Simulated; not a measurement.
# Magnetic state of MnAlGe from several starts, part 2 of 2

A self-consistent run ends on one state, which hangs on the start. Several orders of MnAlGe are therefore started and their energies compared.

Plane-wave spin-polarised DFT; first run at r²SCAN; each input names its own settings.

So far, largest site moment (μB): step 2 (start 1: ferro ++) 2.50; step 3 (order 2, typed as antiferro +−) 2.85; step 4 (order 3, typed as antiferro q=(0,0,1/2) +−+−) 2.64.

In doubt: warnings of the run leave room for a lower electronic state (steps 5, 6), so energies may not be the lowest and differences between runs may mislead; couplings from runs with rigid moments are approximate, which bears on exchange couplings and what follows from them.

### Step 5. Order 4, typed as antiferro q=(1/2,1/2,0) +−+−

Level of this step: r²SCAN; plane-wave spin-polarised DFT, collinear, default PAW files, self-consistent single point.

A self-consistent run from these starting moments shows which magnetic state they lead to.

This order needs a doubled cell of 12 atoms.

This run holds the same structure in another cell (a 3.914 → 7.828 Å, b 3.914 → 5.535 Å, c 11.866 → 5.933 Å, γ 90.0 → 45.0°).

input.yaml

```yaml
crystal:
  lattice:
    - [7.828, 0.0, 0.0]
    - [3.914, 3.914, 0.0]
    - [0.0, 0.0, 5.933]
  atoms:
    - { symbol: Mn, position: [0.0, 0.0, 0.0], spin: 3.5 }
    - { symbol: Mn, position: [0.5, 0.0, 0.0], spin: -3.5 }
    - { symbol: Mn, position: [0.0, 0.5, 0.0], spin: 3.5 }
    - { symbol: Mn, position: [0.5, 0.5, 0.0], spin: -3.5 }
    - { symbol: Al, position: [0.25, 0.0, 0.727] }
    - { symbol: Al, position: [0.75, 0.0, 0.727] }
    - { symbol: Al, position: [0.75, 0.5, 0.273] }
    - { symbol: Al, position: [0.25, 0.5, 0.273] }
    - { symbol: Ge, position: [0.25, 0.0, 0.28] }
    - { symbol: Ge, position: [0.75, 0.0, 0.28] }
    - { symbol: Ge, position: [0.75, 0.5, 0.72] }
    - { symbol: Ge, position: [0.25, 0.5, 0.72] }
magnetization:
  spin_polarized: true
kpoints:
  mp_grid: { grid: [5, 10, 6] }
hamiltonian:
  xc: r2scan
scf:
  occupations: { method: fermi_dirac, width: 0.15 }
checkpoint:
  write: ground.run
  compress: false
  write_wavefunctions: false
  write_every: 100000
```

Command:

```sh
$ dft run input.yaml --threads 4 --pin off --max-ram 8192MiB --backend cpu --events-out ev --progress --plain --runs-dir out
```

Numbers of over 12 decimals in the logs are rounded to 6 here.

The program printed:

```text
[...]
Crystal: 12 atoms, lattice volume = 181.780 Å³
Basis set: ecut = 500 eV, 4593 PW (Γ), exchange–correlation on 240×180×180 points (64 copies of the dense FFT grid, shifted against one another)
Bands: 88, of which v1, the nominal top of the filled ones, is band 64 counted from 1 (63 counted from 0)
Symmetry: 8 space group operations
[...]
k-points: 72 of 300
[...]
Free energy (F): -34990.756701 eV
[...]
Internal energy: -34990.275556 eV  (E = F + TS)
E sigma→0 (E₀):  -34990.516129 eV
Entropy (-TS):   -0.481145 eV (-40.095 meV/atom)
Fermi energy:    12.194611 eV
[...]
[key lines of the parts left out:]
SCF converged after 21 iterations
Magnetization: 0.0000 μB (64.0000 up, 64.0000 down)
```

It took 98 s on 4 threads of Arm Neoverse V2, shared host; peak memory 2.5 GiB.

The run ends antiferromagnetic, with moments up to 2.66 μB, 45.1 meV an atom above the first run in free energy.

### Step 6. Run 5 (antiferro q=(0,0,1/2) +−−+)

This order needs a doubled cell of 12 atoms.

input.yaml, the sections that differ from step 5:

```yaml
crystal:
  lattice:
    - [3.914, 0.0, 0.0]
    - [0.0, 3.914, 0.0]
    - [0.0, 0.0, 11.866]
  atoms:
    - { symbol: Mn, position: [0.0, 0.0, 0.0], spin: 3.5 }
    - { symbol: Mn, position: [0.0, 0.0, 0.5], spin: -3.5 }
    - { symbol: Mn, position: [0.5, 0.5, 0.0], spin: -3.5 }
    - { symbol: Mn, position: [0.5, 0.5, 0.5], spin: 3.5 }
    - { symbol: Al, position: [0.5, 0.0, 0.3635] }
    - { symbol: Al, position: [0.5, 0.0, 0.8635] }
    - { symbol: Al, position: [0.0, 0.5, 0.1365] }
    - { symbol: Al, position: [0.0, 0.5, 0.6365] }
    - { symbol: Ge, position: [0.5, 0.0, 0.14] }
    - { symbol: Ge, position: [0.5, 0.0, 0.64] }
    - { symbol: Ge, position: [0.0, 0.5, 0.36] }
    - { symbol: Ge, position: [0.0, 0.5, 0.86] }
kpoints:
  mp_grid: { grid: [10, 10, 3] }
# magnetization, hamiltonian, scf, checkpoint: as in step 5
```

The program printed:

```text
[...]
Crystal: 12 atoms, lattice volume = 181.780 Å³
Basis set: ecut = 500 eV, 4595 PW (Γ), exchange–correlation on 120×120×360 points (64 copies of the dense FFT grid, shifted against one another)
Bands: 88, of which v1, the nominal top of the filled ones, is band 64 counted from 1 (63 counted from 0)
Symmetry: 16 space group operations
[...]
k-points: 42 of 300
[...]
Free energy (F): -34990.689344 eV
[...]
Internal energy: -34990.201300 eV  (E = F + TS)
E sigma→0 (E₀):  -34990.445322 eV
Entropy (-TS):   -0.488044 eV (-40.670 meV/atom)
Fermi energy:    12.367039 eV
[...]
[key lines of the parts left out:]
SCF converged after 19 iterations
Magnetization: 0.0000 μB (64.0000 up, 64.0000 down)
```

It took 44 s on 4 threads; peak memory 1.8 GiB.

The run ends antiferromagnetic, with moments up to 2.83 μB, 50.7 meV an atom above the first run in free energy.

### Step 7. The states side by side

Lowest of the starts tried; no proof of the ground state. Ranking, by row:

```
                 typed order        final state  order kept  energy over the lowest (meV an atom)  energy (meV a magnetic atom)  largest moment (μB)  net moment (μB a cell)  atoms
                    ferro ++      ferromagnetic         yes                                     0                             0                  2.5                   4.638      6
  antiferro q=(0,0,1/2) +-+-  antiferromagnetic         yes                                  0.52                         1.561                2.643                       0     12
                antiferro +-  antiferromagnetic         yes                                 34.15                         102.4                 2.85                       0      6
antiferro q=(1/2,1/2,0) +-+-  antiferromagnetic         yes                                 45.12                         135.4                 2.66                       0     12
  antiferro q=(0,0,1/2) +--+  antiferromagnetic         yes                                 50.73                         152.2                2.828                       0     12
```

### Step 8. Against a Heisenberg model

Couplings from a run on the lowest state (rigid moments), the nearest shells, then any above a tenth of the largest J:

```
 pair  distance (Å)  mean J (meV)  range within the shell (meV)
Mn–Mn          2.77          15.6                             0
Mn–Mn          3.91          6.83                             0
Mn–Mn          5.54         -4.37                             0
Mn–Mn          5.93        -0.980                             0
Mn–Mn          6.19         0.709                             0
Mn–Mn          6.55        -0.620                             0
Mn–Mn          7.11          1.56                             0
Mn–Mn          7.83         0.454                             0
```

With E = −Σ J e·e over ordered pairs, summed pair by pair out to 11.74 Å, the orders cost (meV a magnetic atom):

```
                 typed order  self-consistent  from the couplings
                    ferro ++              0.0                 0.0
  antiferro q=(0,0,1/2) +-+-              1.6                 1.0
                antiferro +-            102.4               114.5
antiferro q=(1/2,1/2,0) +-+-            135.4               140.6
  antiferro q=(0,0,1/2) +--+            152.2               152.4
```

### Step 9. Summary of results

```yaml
lowest_state_found: ferromagnetic (typed ferro ++)
largest_site_moment_in_that_state: 2.50 μB
net_moment_a_cell_in_that_state: 4.64 μB
next_state: antiferromagnetic, 1.56 meV a magnetic atom higher
```

In words: Of the runs that finished, the ferromagnetic state from the start «ferro ++» lies lowest, with moments up to 2.50 μB, 1.6 meV a magnetic atom below the next, an antiferromagnetic state. The two lowest states lie so close that the mesh, the functional or spin–orbit coupling could swap them. The couplings rank the orders as the self-consistent runs do; the largest miss is 12.0 meV, on an order at 102 meV. These are free energies at a smearing of 0.15 eV; extrapolated to zero width the step to the next state is 8.31 meV a magnetic atom.

Caveats: Only free energies at a smearing of 0.15 eV are compared; with states at the Fermi level the differences shift at zero width. Only 5 distinct end states were reached, which is no proof of the ground state: further patterns and wavevectors are not in the ranking. The cell is a database entry; whether it is the phase that this substance takes at low temperature was not checked, so the results belong to this structure alone.

[Logs and program files are shortened in this print: banners, set-up blocks, solver, clock and traceback lines can be left out without a mark of their own.]

[Logs are printed without paths, hosts, clocks, repeated set-up lines and the standing remarks that a program may print on its own settings, such as how far it seeks lower states.]

[Hosts, paths, dates, database ids (printed as entryN), source tags and the programs' standing remarks are cut or masked in the printed files.]

[Where a cell is said to come from a database of computed structures, the database is the Materials Project.]
